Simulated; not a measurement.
# Ge_Ga (−1) in a 72-atom cell of GaN (P6_3mc), part 2 of 2

How does the lattice of GaN (P6_3mc) respond to Ge_Ga at charge −1, and which states lie at the filling edge? The model is a cell of 72 host atoms with 1 Ga taken out and 1 Ge put in.

Plane-wave PAW DFT, r2SCAN; relaxation and single points of a defect supercell at fixed charge in a uniform background.

So far: The starting structure; Relaxation, r2SCAN.

## Step 3: Single point on the relaxed structure

Level of this step: plane-wave PAW DFT, r2SCAN; single point of a charged defect supercell on the structure relaxed with r2SCAN; PAW set soft_1.

Defect states can disperse in a cell of this size, so the energy is taken again at a 2×2×2 shifted mesh, on the relaxed structure. This run also reports how far each state near the gap is spread.

The sampling is now a 2×2×2 shifted mesh.

qm1.point/input.yaml reads:

```yaml
crystal:
  checkpoint: "../qm1.relax.run"
  host: checkpoint
total_charge: -1
basis:
  ecutwfc: 500
  xc_grid: 2
hamiltonian:
  xc: r2scan
  pseudopotentials: { kind: paw, paw: { folder: soft_1 } }
kpoints:
  mp_grid: { grid: [2, 2, 2], shift: [0.5, 0.5, 0.5] }
scf:
  occupations: { method: fermi_dirac, width: 0.01 }
  max_iter: 60
output:
  forces: true
  eigenvalues: true
  charged_corrections:
    epsilon: [5.83, 5.83, 6.02]
    static_epsilon: [10.1, 10.1, 11.19]
    defect_position: [0.444444, 0.555556, 0.499553]
  eigenstates: { localisation: true }
  populations: true
  band_densities: [{ bands: [v1, v1] }, { bands: [c1, c1] }]
  write_density: true
  write_potential: true
  volumetric_format: npy
  elf: true
checkpoint:
  read: "../qm1.relax.run"
  write: "../qm1.point.run"
  compress: false
  write_wavefunctions: false
  write_every: 100000
```

Run with:

```sh
> dft run input.yaml --threads 4 --pin off --max-ram 15073MiB --backend cpu --events-out ev --progress --plain --runs-dir out
```

Numbers of over 12 decimals in the logs are rounded to 6 here.

What it wrote:

```text
[...]
crystal.checkpoint: the structure is that of <dir>, a `relax` run, at its step 6: its result, under r2scan at a charge of -1 e; 72 atoms read, 0 with a starting moment; crystal.structure_sha256 for this input is
[...]
Crystal: 72 atoms, lattice volume = 818.845 Å³
Basis set: ecut = 500 eV, 20899 PW (Γ), exchange–correlation on 144×144×160 points (8 copies of the dense FFT grid, shifted against one another)
Bands: 397, of which v1, the nominal top of the filled ones, is band 325 counted from 1 (324 counted from 0)
Symmetry: 1 space group operations
[...]
k-points: 4 of 8 (time reversal used)
[...]
Stability of the state it starts from, as read at its close in the unpolarized treatment: not read negative (Ritz values of 1 − χ₀K, real part plus size of imaginary part, from 0.99 to 1.5, by its mixing steps under no symmetry)
[...]
SCF iter   7: F=-150847.057892 eV  HF=-150847.057892 eV  |F-HF|=2.48e-8  |Δ(HF+E_count)|=   7.74e-8  Δρ=3.50e-6  dr2=7.95e-8  dr2_τ=8.58e-9  ethr=1.54e-11  ⟨swp⟩=8.8  Hψ=11426  notcnv=0
SCF 1 converged in 7 iterations: F = -150847.057892 eV  dr2 = 7.95e-8
[...]
SCF converged after 7 iterations
Free energy (F): -150847.057892 eV
[...]
Internal energy: -150847.057892 eV  (E = F + TS)
E sigma→0 (E₀):  -150847.057892 eV
Fermi energy:    13.570672 eV
[...]
--- Forces (eV/Å), atoms counted from 1 ---
  atom   1  Ga    -0.02172590     0.00230984     0.00355461
  atom   2  Ga    -0.00132316    -0.00254215     0.00062925
  [... 7 atoms left out ...]
  atom  10  Ga     0.02103378    -0.00583567     0.00555483
  atom  11  N      0.03464727     0.02630793     0.00870842
  [... 1 atom left out ...]
  atom  13  Ga    -0.05473705    -0.02272179    -0.00310054
  [... 20 atoms left out ...]
  atom  34  Ge    -0.01068380    -0.00412255    -0.00997145
  atom  35  N     -0.11461546     0.06742444     0.04649128
  [... 1 atom left out ...]
  atom  37  Ga     0.01502739     0.00173197     0.01701731
  [... 2 atoms left out ...]
  atom  40  N      0.05346708     0.00287452    -0.12865099
  [... 2 atoms left out ...]
  atom  43  N      0.00697354    -0.08419916     0.05585490
  [... 1 atom left out ...]
  atom  45  Ga    -0.00060670     0.04640799     0.01791117
  [... 27 atoms left out ...]
  max |Σ_I F_I| component: 5.15e-3 eV/Å
[...]
F Makov-Payne    = n/a  (the rows are of the electrons' constant alone; dft place-levels tells what screens the charge)
[...]
--- Band table (eV) ---
[...]
[... further k-points left out ...]
--- Löwdin populations: 72 sites ---
  site symbol       q [e]
     0     Ga     12.1724
     1     Ga     12.1815
  [... 7 atoms left out ...]
     9     Ga     12.1822
    10      N      5.8012
  [... 1 atom left out ...]
    12     Ga     12.1802
  [... 20 atoms left out ...]
    33     Ge     12.8785
    34      N      5.8020
  [... 1 atom left out ...]
    36     Ga     12.1803
  [... 2 atoms left out ...]
    39      N      5.8049
  [... 2 atoms left out ...]
    42      N      5.8013
  [... 1 atom left out ...]
    44     Ga     12.1807
  [... 27 atoms left out ...]
  spilling = 0.001814 (of n_electrons = 650.000000)
--- Band densities, each state counted as filled ---
  window                                       electrons  max residual (eV)  cut levels
  bands: [v1, v1]                               2.000000             2.4e-9           0
  bands: [c1, c1]                               2.000000             2.6e-4           0
```

Wall time 2.7 min (4 threads of Arm Neoverse V2, shared host); peak memory 7.2 GiB; 11 min of CPU time.

Under r2SCAN at a 2×2×2 shifted mesh the largest force component on this structure is 0.13 eV/Å, so it isn't at rest in these settings.

From eigenstates.tsv, first k-point; energies on the run's zero. The participation number counts the atoms that a state is spread over, of 72; bands count from 0.

| spin | band | energy (eV) | occupation | participation | largest share on | share |
| --- | --- | --- | --- | --- | --- | --- |
| both | 319 | 8.886 | 2.00 | 41.1 | N39 | 0.05 |
| both | 320 | 8.899 | 2.00 | 46.1 | N47 | 0.04 |
| both | 321 | 8.947 | 2.00 | 41.5 | N63 | 0.04 |
| both | 322 | 9.155 | 2.00 | 45.9 | N55 | 0.03 |
| both | 323 | 9.207 | 2.00 | 44.4 | N55 | 0.04 |
| both | 324 | 13.250 | 2.00 | 62.9 | Ge34 | 0.04 |
| both | 325 | 13.966 | 0.00 | 43.3 | Ge34 | 0.08 |
| both | 326 | 14.117 | 0.00 | 60.6 | N27 | 0.03 |
| both | 327 | 14.271 | 0.00 | 57.7 | Ge34 | 0.04 |
| both | 328 | 14.335 | 0.00 | 64.9 | Ge34 | 0.03 |
| both | 329 | 14.457 | 0.00 | 66.4 | N68 | 0.02 |

Under r2SCAN at the first k-point of a 2×2×2 shifted mesh, the highest filled state is spread over 63 of 72 atoms, and the lowest empty one, 0.72 eV above it, is spread over 43 of 72 atoms.

Löwdin populations of the atoms near the centre, and their excess over far atoms of the same element, which can also hold differences between inequivalent host sites (the log counts sites from 0):

| atom | distance from the centre (Å) | electrons | excess |
| --- | --- | --- | --- |
| Ge34 | 0.01 | 12.879 | - |
| N11 | 1.89 | 5.801 | -0.028 |
| N43 | 1.90 | 5.801 | -0.028 |
| N35 | 1.91 | 5.802 | -0.027 |
| N40 | 1.91 | 5.805 | -0.024 |
| Ga37 | 3.19 | 12.180 | 0.006 |
| Ga2 | 3.19 | 12.182 | 0.007 |
| Ga13 | 3.19 | 12.180 | 0.006 |

Smooth density of the highest filled band in the ac plane at fractional y = 0.556, through the centre, with atoms of Ga and N and Ge within 0.45 Å of it.

Ten even steps from '0' (-0.032 Å⁻³) to '9' (0.060 Å⁻³), each cell a mean:
```
333333333333333333333333333
333333333333333333333333333
333333333333333333333333333
333333333333333333333333333
333333334333333333333333333
333333344333333343333333333
334543333334443333345543333
345653333348964333346653333
334443333346853333334443333
333333333333333333333333333
333333333444444433333333333
333233333442044333333233333
333333333343244333333333333
333333333334443333333333333
333333333334433333333333333
333333333333333333333333333
333333333333333333333333333
333333333333333333333333333
345653333345643333345643333
345653333345653333346643333
334443333334433333334433333
333333333333333333333333333
333333333333333333333333333
333233333333233333333233333
```
Columns run along a (9.5 Å), rows up along c (10.4 Å). Atoms in or near the plane, at fractional coordinates: Ga at (0.11, 0.50), N at (0.11, 0.19), Ga at (0.11, 0.00), N at (0.11, 0.69), Ge at (0.45, 0.50), N at (0.45, 0.19), Ga at (0.44, 0.00), N at (0.44, 0.68), Ga at (0.78, 0.50), N at (0.78, 0.19), Ga at (0.78, 0.00), N at (0.78, 0.69).

Smooth density of the lowest empty band in the ac plane at fractional y = 0.556, through the centre, with atoms of Ga and N and Ge within 0.45 Å of it.

Ten even steps from '_' (-0.10 Å⁻³) to '@' (0.11 Å⁻³), each cell a mean:
```
======================================================
======================================================
======================================================
====================++++++++==========================
================++++++++++++++++======================
================++++==++++++==========================
====++++++============++++++============++++++========
====++++++==========++%%@@##++==========++++++========
====================++##@@**==========================
======================++++++++========================
==================++****++**++++======================
==================++**--__++**++======================
==================++**++--++++========================
====================++******++========================
====================++++++++==========================
======================================================
======================================================
======================================================
====++++++============++++++============++++==========
====++++++============++++++============++++++========
====++++==============++++++==============++==========
======================================================
======================================================
======================================================
```
Columns run along a (9.5 Å), rows up along c (10.4 Å). Atoms in or near the plane, at fractional coordinates: Ga at (0.11, 0.50), N at (0.11, 0.19), Ga at (0.11, 0.00), N at (0.11, 0.69), Ge at (0.45, 0.50), N at (0.45, 0.19), Ga at (0.44, 0.00), N at (0.44, 0.68), Ga at (0.78, 0.50), N at (0.78, 0.19), Ga at (0.78, 0.00), N at (0.78, 0.69).

Valence density in the ac plane at fractional y = 0.556, through the centre, with atoms of Ga and N and Ge within 0.45 Å of it. It is the smooth field of the valence electrons, not physical close to the nuclei.

Ten steps, logarithmic in the rise over the least value, from '0' (0 e/Å³) to '9' (31 e/Å³), each cell a mean:
```
137852111137852111137852111
112221111112321111112321111
000000011000000011000000011
000000000000000000000000000
000000000000000000000000000
112221111112211111112221111
134442111134442111134442111
135542100135542100135542100
123431000124431000123431000
012221000012221000012221000
024531000024531000024531000
148962101148972110148972100
137852111137862111137852111
112211111112321111112221111
000000011000000011000000011
000000000000000000000000000
000000000000000000000000000
112221111112221111112221111
134542111134442111134442111
135542100135542100135542100
123431000123431000123431000
012211000012221000012221000
024531000024531000024531000
148962100148962100148972100
```
Columns run along a (9.5 Å), rows up along c (10.4 Å). Atoms in or near the plane, at fractional coordinates: Ga at (0.11, 0.50), N at (0.11, 0.19), Ga at (0.11, 0.00), N at (0.11, 0.69), Ge at (0.45, 0.50), N at (0.45, 0.19), Ga at (0.44, 0.00), N at (0.44, 0.68), Ga at (0.78, 0.50), N at (0.78, 0.19), Ga at (0.78, 0.00), N at (0.78, 0.69).

## Step 4: Summary of results

```json
{
  "charge": "−1",
  "total moment": "none, the run has no spin polarisation",
  "energy gained in the first finished relaxation of this state as set up": "1.83 eV, from the randomly displaced start",
  "largest displacement from the ideal sites": "0.05 Å",
  "neighbours of Ge34": "N 1.90, N 1.90, N 1.90, N 1.91, Ga 3.19, Ga 3.19, Ga 3.19, Ga 3.19, Ga 3.19, Ga 3.19, Ga 3.19, Ga 3.20, Ga 3.20, Ga 3.20 Å",
  "move of Ge34 off its site": "0.01 Å",
  "highest filled state at the first k-point": "spread over 63 of 72 atoms",
  "lowest empty state at the first k-point": "0.72 eV above it, spread over 43 of 72 atoms"
}
```

In words: At charge −1 the cell relaxes by 1.83 eV from its start (a figure that depends in part on that start) in its first finished relaxation; after the last one (r2SCAN) atoms stand up to 0.05 Å from the ideal sites; at the first k-point the highest filled state is spread over 63 of 72 atoms and the lowest empty one lies 0.72 eV above it. The energy fell by 1.828 eV from the randomly displaced start; against the sites as typed, N11 ends farthest off, by 0.05 Å, once the mean shift is taken out. What this leaves open: r2SCAN makes the gap too small and tends to spread out bound carriers; force components of up to 0.13 eV/Å remain in a run at the final settings.

[Logs are printed without paths, hosts, clocks, repeated set-up lines and the standing remarks that a program may print on its own settings, such as how far it seeks lower states.]

[Hosts, paths, dates, database ids (printed as entryN), source tags and the programs' standing remarks are cut or masked in the printed files.]

[A defect's name tells the site on which it was built; relaxed atoms can leave that site.]

[For some hosts the program warned that the k-mesh of the response run may be too coarse for force constants and the static dielectric constant; such warnings are not shown here.]
